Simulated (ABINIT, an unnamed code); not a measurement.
# Rb3Sb (Fm-3m): one start, several treatments of the self-energy, part 2 of 2

How much does the gap of Rb3Sb (Fm-3m) depend on the approximation to the self-energy?

ABINIT 10.8.3; LDA and many-body steps on it, plane waves. Known limits of the many-body steps: not at the basis limit; screening runs away on this mesh; no spin-orbit coupling; coarse k mesh.

So far. Step 4 (G0W0, Godby-Needs plasmon pole): The gap on the mesh goes from 0.27 eV to 0.90 eV, a correction of +0.62 eV. Step 5 (G0W0, Engel-Farid plasmon pole): Against G0W0 in ABINIT (2×2×2 mesh, 140 bands, screening to 114.3 eV, Godby-Needs plasmon pole), the gap moves by +0.035 eV.

## 6. G0W0, Hybertsen-Louie plasmon pole

Level of this step: G0W0 on LDA, plane waves, norm-conserving pseudopotentials (ABINIT).

Input file run.abi:

```
acell 3*1.0 Angstrom
rprim 
  -0.000000000000 4.431586290100 4.431586290100
  4.431586290100 -0.000000000000 4.431586290100
  4.431586290100 4.431586290100 -0.000000000000
ntypat 2
znucl 37 51
natom 4
typat 1 1 1 2
xred 
  0.000000000000 -0.000000000000 0.000000000000
  0.750000000000 0.750000000000 0.750000000000
  0.250000000000 0.250000000000 0.250000000000
  0.500000000000 0.500000000000 0.500000000000
pp_dirpath "pseudos"
pseudos "Rb.upf, Sb.upf"
ecut 40
ngkpt 2 2 2
nshiftk 1
shiftk 0 0 0
kptopt 1
chksymbreak 0
istwfk *1
occopt 1
irdwfk 1
optdriver 4
nband 140
gwcalctyp 0
ecutsigx 40
symsigma 1
nkptgw 2
kptgw 
  0.5000000000 0.5000000000 0.0000000000
  0.0000000000 0.0000000000 0.0000000000
bdgw 
  24 27
  23 28
ecuteps 4.2
irdscr 1
ppmodel 2
indata_prefix "in"
outdata_prefix "out"
tmpdata_prefix "tmp"
```

Command:

```
$ OMP_NUM_THREADS=1 mpirun -n 4 abinit run.abi > log
```

Numbers of over 12 decimals in the logs are rounded to 6 here.

What it wrote:

```text
.Version 10.8.3 of ABINIT. v10.8.2 released Aug 2026.

 Symmetries : space group Fm -3 m (#225); Bravais cF (face-center cubic)
[... echo of the input left out ...]
== DATASET  1 ==================================================================
-   mpi_nproc: 4, omp_nthreads: 1 (-1 if OMP is not activated)

--- !DatasetInfo
iteration_state: {dtset: 1, }
dimensions: {natom: 4, nkpt: 3, mband: 140, nsppol: 1, nspinor: 1, nspden: 1, mpw: 14211, }
cutoff_energies: {ecut:  40.0, pawecutdg:  -1.0, }
[...]
Band     E0 <VxcDFT>   SigX SigC(E0)      Z dSigC/dE  Sig(E)    E-E0       E
[...]
27   4.308  -7.531  -3.343  -3.637   0.849  -0.178  -7.063   0.468   4.776
       28   4.308  -7.531  -3.343  -3.637   0.849  -0.178  -7.063   0.468   4.776

== END DATASET(S) ==============================================================
================================================================================

 -outvars: echo values of variables after computation  --------
           etotal      0.0000000000E+00
            nband         140
             nkpt           3
          spgroup         225
 [... the other variables as echoed above ...]

 Calculation completed.
```

Numbers from this step:

| Item | Value |
| --- | --- |
| G0W0 gap on the points computed | 0.9300 eV |
| starting gap on the mesh | 0.2743 eV |
| k of the valence top | 0.5, 0.5, 0 |
| k of the conduction bottom | 0, 0, 0 |
| least direct G0W0 gap on the computed points | 1.088 eV |

Against G0W0 in ABINIT (2×2×2 mesh, 140 bands, screening to 114.3 eV, Godby-Needs plasmon pole), the gap moves by +0.031 eV.

## 7. One-shot Hartree-Fock

This step: one-shot Hartree-Fock on LDA, plane waves, norm-conserving pseudopotentials.

Edit run.abi of step 6 so:

```diff
@@ -26,4 +26,4 @@
 optdriver 4
-nband 140
-gwcalctyp 0
+nband 29
+gwcalctyp 5
 ecutsigx 40
@@ -37,5 +37,4 @@
   23 28
-ecuteps 4.2
-irdscr 1
-ppmodel 2
+ixc_sigma 40
+fftgw 31
 indata_prefix "in"
```

What it wrote:

```text
.Version 10.8.3 of ABINIT. v10.8.2 released Aug 2026.

 Symmetries : space group Fm -3 m (#225); Bravais cF (face-center cubic)
[... echo of the input left out ...]
== DATASET  1 ==================================================================
-   mpi_nproc: 4, omp_nthreads: 1 (-1 if OMP is not activated)

--- !DatasetInfo
iteration_state: {dtset: 1, }
dimensions: {natom: 4, nkpt: 3, mband: 29, nsppol: 1, nspinor: 1, nspden: 1, mpw: 14211, }
cutoff_energies: {ecut:  40.0, pawecutdg:  -1.0, }
[...]
Band     E0 <VxcDFT>   SigX SigC(E0)      Z dSigC/dE  Sig(E)    E-E0       E
[...]
27   4.308  -7.531  -3.343   0.000   1.000   0.000  -3.343   4.188   8.496
       28   4.308  -7.531  -3.343   0.000   1.000   0.000  -3.343   4.188   8.496

== END DATASET(S) ==============================================================
================================================================================

 -outvars: echo values of variables after computation  --------
           etotal      0.0000000000E+00
            nband          29
             nkpt           3
          spgroup         225
 [... the other variables as echoed above ...]

 Calculation completed.
```

Numbers from this step:

```
quasiparticle gap on the points computed              : 5.642 eV
starting gap on the mesh                              : 0.2743 eV
k of the valence top                                  : 0.5, 0.5, 0
k of the conduction bottom                            : 0, 0, 0
least direct quasiparticle gap on the computed points : 5.749 eV
```

Against G0W0 in ABINIT (2×2×2 mesh, 140 bands, screening to 114.3 eV, Godby-Needs plasmon pole), the gap moves by +4.743 eV.

## 8. The runs together

| run | mesh | bands | screening cutoff (eV) | DFT gap (eV) | gap on the mesh (eV) | direct (eV) | ε∞ used |
| --- | --- | --- | --- | --- | --- | --- | --- |
| G0W0, Godby-Needs plasmon pole | 2×2×2 | 140 | 114.3 | 0.274 | 0.899 | 1.050 | 114.28 |
| G0W0, Engel-Farid plasmon pole | 2×2×2 | 140 | 114.3 | 0.274 | 0.934 | 1.082 | 114.28 |
| G0W0, Hybertsen-Louie plasmon pole | 2×2×2 | 140 | 114.3 | 0.274 | 0.930 | 1.088 | 114.28 |
| one-shot Hartree-Fock | 2×2×2 | - | - | 0.274 | 5.642 | 5.749 | - |

## 9. Results

| Item | Value |
| --- | --- |
| G0W0, Godby-Needs plasmon pole | 0.899 eV |
| G0W0, Engel-Farid plasmon pole | 0.934 eV |
| G0W0, Hybertsen-Louie plasmon pole | 0.930 eV |
| one-shot Hartree-Fock | 5.642 eV |
| known limits | not at the basis limit; screening runs away on this mesh; no spin-orbit coupling; coarse k mesh |

What this shows: G0W0, Engel-Farid plasmon pole: +0.035 eV against G0W0, Godby-Needs plasmon pole. G0W0, Hybertsen-Louie plasmon pole: +0.031 eV against G0W0, Godby-Needs plasmon pole. One-shot Hartree-Fock: +4.743 eV against G0W0, Godby-Needs plasmon pole. Bare exchange alone opens the gap to 5.64 eV; against G0W0, correlation takes back 4.74 eV. Bands and cutoff are finite, so the gap is not at the basis limit. The miss can reach some tenths of an eV and take either sign; the mesh is an error of its own. In the G0W0 runs levels were corrected at 2 k points alone, so a gap called «on the mesh» is the least over those, and an edge elsewhere would be missed. The 2×2×2 mesh is coarse for this cell, which bears on the long-range parts of exchange and screening. For the LDA start: On this mesh the RPA ε∞ passes 90, more than nearly any semiconductor shows; a coarse mesh does this where one point with a narrow direct gap carries much weight. The screening is then too strong, and the G0W0 gap should not be taken as the material's. The many-body steps are scalar-relativistic: spin-orbit coupling is not in them.

[Paths, hosts, dates, memory and timing lines, banners, echoed tables and standing remarks are left out of the program output.]

[Logs are printed without paths, hosts, clocks, repeated set-up lines and the standing remarks that a program may print on its own settings, such as how far it seeks lower states.]

[Runs of the session that timed out or met a known fault of the program may be left out.]

[Hosts, paths, dates, database ids (printed as entryN), source tags and the programs' standing remarks are cut or masked in the printed files.]

[G0W0 gaps are taken among the corrected bands and points alone; a level outside them can change the order at an edge.]

[Where the unnamed code stands beside ABINIT at settings called matched, ABINIT's density can come from a denser mesh and the files from another edition; pairs whose starting gaps differed by over 0.03 eV were left out, so agreement reads better than it is.]
